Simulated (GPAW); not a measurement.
## Quasiparticle gap of BaF2 (Frankdicksonite) in GPAW

How does a plane-wave GW calculation on BaF2 (Frankdicksonite) run from the first input to the gap?

Method: PBE and many-body steps on it, plane waves, in GPAW 26.7.0.

This is a report of a sequence of runs, with most program output left out.

## 1. The starting structure

Symmetry: Fm-3m, No. 225, cubic system. The conventional cell has a = 6.200 Å, b = 6.200 Å, c = 6.200 Å, α = 90.00°, β = 90.00°, γ = 90.00°. Nearest to Ba lie 8 F at 2.68 Å. Nearest to F lie 4 Ba at 2.68 Å. Farther neighbours and most contacts between anions are not listed.

Coordinates:

```cif
data_structure
_symmetry_space_group_name_H-M 'P 1'
_symmetry_Int_Tables_number 1
_cell_length_a 4.3841
_cell_length_b 4.3841
_cell_length_c 4.3841
_cell_angle_alpha 60.000
_cell_angle_beta 60.000
_cell_angle_gamma 60.000
_cell_volume 59.58
loop_
_atom_site_label
_atom_site_type_symbol
_atom_site_fract_x
_atom_site_fract_y
_atom_site_fract_z
_atom_site_occupancy
Ba1 Ba 0.00000 0.00000 0.00000 1
F2 F 0.25000 0.25000 0.25000 1
F3 F 0.75000 0.75000 0.75000 1
```

The cell and positions come from the Crystallography Open Database and are kept as given unless a step says otherwise. Spin-orbit coupling is left out unless a step names it.

## 2. Ground state

This step: GPAW 26.7.0; DFT, PBE, plane waves, PAW.

The ground-state density comes first.

The input, run.py:

```python
import json
import numpy as np
from gpaw.mpi import world
from ase import Atoms
from gpaw import GPAW, PW, FermiDirac

atoms = Atoms(['Ba', 'F', 'F'],
    cell=[[0.0000000000, 3.1000500000, 3.1000500000],
      [3.1000500000, 0.0000000000, 3.1000500000],
      [3.1000500000, 3.1000500000, 0.0000000000]],
    scaled_positions=[[0.0000000000, 0.0000000000, 0.0000000000],
      [0.2500000000, 0.2500000000, 0.2500000000],
      [0.7500000000, 0.7500000000, 0.7500000000]],
    pbc=(True, True, True))
calc = GPAW(mode=PW(600),
    xc='PBE',
    kpts={'size': (6, 6, 6), 'gamma': True},
    occupations=FermiDirac(0.001),
    nbands=-7,
    convergence={'density': 1e-6, 'bands': -3},
    maxiter=100,
    txt='gs.txt')
atoms.calc = calc
res = {'energy': atoms.get_potential_energy()}
kpts = calc.get_ibz_k_points()
res['kpts'] = kpts
res['eigenvalues'] = [calc.get_eigenvalues(kpt=k) for k in range(len(kpts))]
res['n_electrons'] = calc.get_number_of_electrons()
calc.write('gs.gpw')

if world.rank == 0:
    with open('result.json', 'w') as f:
        json.dump(res, f, default=lambda x: x.tolist())
```

The run is started by

```bash
$ mpirun -n 4 gpaw python run.py
```

Run time: 5.5 s. Hardware: 4 MPI ranks of Intel Xeon Platinum 8488C (Sapphire Rapids), shared host; peak memory 0.69 GiB; 21 s of CPU time.

This step gave:

```yaml
total_energy: -16.96 eV
gap: 6.797 eV
k_of_the_valence_top: 0.3333, 0.1667, 0.1667
k_of_the_conduction_bottom: 0, 0, 0
least_direct_gap: 6.865 eV
```

The gap is indirect, with the least direct gap 0.07 eV higher.

## 3. Empty states on the mesh, 4×4×4 mesh, 713 bands

The sums over transitions need many empty states on a uniform mesh; this step solves for them.

The input, run.py:

```python
import json
import numpy as np
from gpaw.mpi import world
from gpaw import GPAW

calc = GPAW('gs.gpw').fixed_density(kpts={'size': (4, 4, 4), 'gamma': True},
    parallel={'domain': 1, 'band': 1},
    txt='nscf.txt')
calc.diagonalize_full_hamiltonian(nbands=713)
calc.write('full.gpw', mode='all')
res = {}
kpts = calc.get_ibz_k_points()
res['kpts'] = kpts
res['eigenvalues'] = [calc.get_eigenvalues(kpt=k) for k in range(len(kpts))]
res['n_electrons'] = calc.get_number_of_electrons()

if world.rank == 0:
    with open('result.json', 'w') as f:
        json.dump(res, f, default=lambda x: x.tolist())
```

The run is started by

```bash
$ mpirun -n 4 gpaw python run.py
```

Elapsed: 17 s, on 4 MPI ranks; peak memory 2.1 GiB.

Numbers from this step:

- gap: 6.783 eV
- k of the valence top: 0.5, 0.25, 0.25
- k of the conduction bottom: 0, 0, 0
- least direct gap: 6.865 eV
- k points computed: 8
- lowest point of the top converged band, above the valence top: 291.5863 eV

On this mesh the gap is 6.783 eV.

## 4. Screening and self-energy, 4×4×4 mesh, 326 bands, screening to 180 eV

Now the one-shot GW correction: screening in the RPA, then the self-energy of the levels asked for.

This step: G0W0 on PBE, plane waves, PAW.

The input, run.py:

```python
import json
import numpy as np
from gpaw.mpi import world
from gpaw.response.g0w0 import G0W0

gw = G0W0('full.gpw',
    filename='gw',
    kpts=[0, 4],
    bands=(10, 14),
    ecut=180,
    nbands=326,
    integrate_gamma='WS',
    ppa=True)
gw.calculate()
res = {mode: {k: v for k, v in r.items() if k != 'sigma_eskwn'}
       for mode, r in gw.all_results.items()}

if world.rank == 0:
    with open('result.json', 'w') as f:
        json.dump(res, f, default=lambda x: x.tolist())
```

The run is started by

```bash
$ mpirun -n 4 gpaw python run.py
```

Wall time 3.2 min (4 MPI ranks); peak memory 1.7 GiB.

Numbers from this step:

| Item | Value |
| --- | --- |
| G0W0 gap on the points computed | 9.452 eV |
| least direct G0W0 gap on the computed points | 9.564 eV |
| Z at the valence top | 0.7916 |
| Z at the conduction bottom | 0.8910 |
| starting gap on the mesh | 6.783 eV |
| k of the valence top | 0.5, 0.25, 0.25 |
| k of the conduction bottom | 0, 0, 0 |

The gap on the mesh goes from 6.78 eV to 9.45 eV, a correction of +2.67 eV.

Limits: finite bands, cutoff and mesh; no spin-orbit coupling. v1 is the top filled band, c1 the lowest empty one. The levels before and after the correction (eV, zero at the valence-band top of each column):

|  | conduction bottom | valence top |
| --- | --- | --- |
| Kohn-Sham | 6.78 | 0.00 |
| G0W0 | 9.45 | 0.00 |

|  | level | energy (eV) |
| --- | --- | --- |
| Kohn-Sham | Γ v2-v1 | -0.082 |
| Kohn-Sham | Γ c1 | 6.783 |
| Kohn-Sham | Γ c2 | 9.207 |
| Kohn-Sham | (0.5 0.25 0.25) v2 | -0.326 |
| Kohn-Sham | (0.5 0.25 0.25) v1 | 0.000 |
| Kohn-Sham | (0.5 0.25 0.25) c1 | 8.199 |
| Kohn-Sham | (0.5 0.25 0.25) c2 | 9.196 |
| G0W0 | Γ v2-v1 | -0.111 |
| G0W0 | Γ c1 | 9.453 |
| G0W0 | Γ c2 | 12.678 |
| G0W0 | (0.5 0.25 0.25) v2 | -0.407 |
| G0W0 | (0.5 0.25 0.25) v1 | 0.000 |
| G0W0 | (0.5 0.25 0.25) c1 | 11.177 |
| G0W0 | (0.5 0.25 0.25) c2 | 12.667 |

## 5. Where the time went

Times are wall times on 4 MPI ranks of Intel Xeon Platinum 8488C (Sapphire Rapids), shared host, good to a factor of about two.

| step | time | share | memory (GiB) |
| --- | --- | --- | --- |
| ground state | 5.5 s | 3 % | 0.69 |
| empty states on the mesh | 17 s | 8 % | 2.1 |
| screening and self-energy | 3.2 min | 89 % | 1.7 |

## 6. What came out

```json
{
  "PBE gap": "6.80 eV, indirect",
  "G0W0 gap on the mesh": "9.45 eV",
  "GW settings": "4×4×4 mesh, 326 bands, screening to 180 eV, Godby-Needs plasmon pole",
  "known limits": "not at the basis limit; no spin-orbit coupling"
}
```

What this shows: G0W0 moves the gap on the mesh from 6.78 eV to 9.45 eV (+2.67 eV), with Z of 0.79 and 0.89 at the edges. Only 2 of the mesh's irreducible points were corrected, so a valley elsewhere could overtake. The dearest step here is «screening and self-energy». Bands and cutoff are finite, so the gap is not at the basis limit. The miss can reach some tenths of an eV and take either sign; the mesh is an error of its own. These stock PAW sets were not made for GW. In the G0W0 run levels were corrected at 2 k points alone, so a gap called «on the mesh» is the least over those, and an edge elsewhere would be missed. The many-body steps are scalar-relativistic: spin-orbit coupling is not in them.

[Paths, hosts, dates, memory and timing lines, banners, echoed tables and standing remarks are left out of the program output.]

[Logs are printed without paths, hosts, clocks, repeated set-up lines and the standing remarks that a program may print on its own settings, such as how far it seeks lower states.]

[Runs of the session that timed out or met a known fault of the program may be left out.]

[Hosts, paths, dates, database ids (printed as entryN), source tags and the programs' standing remarks are cut or masked in the printed files.]
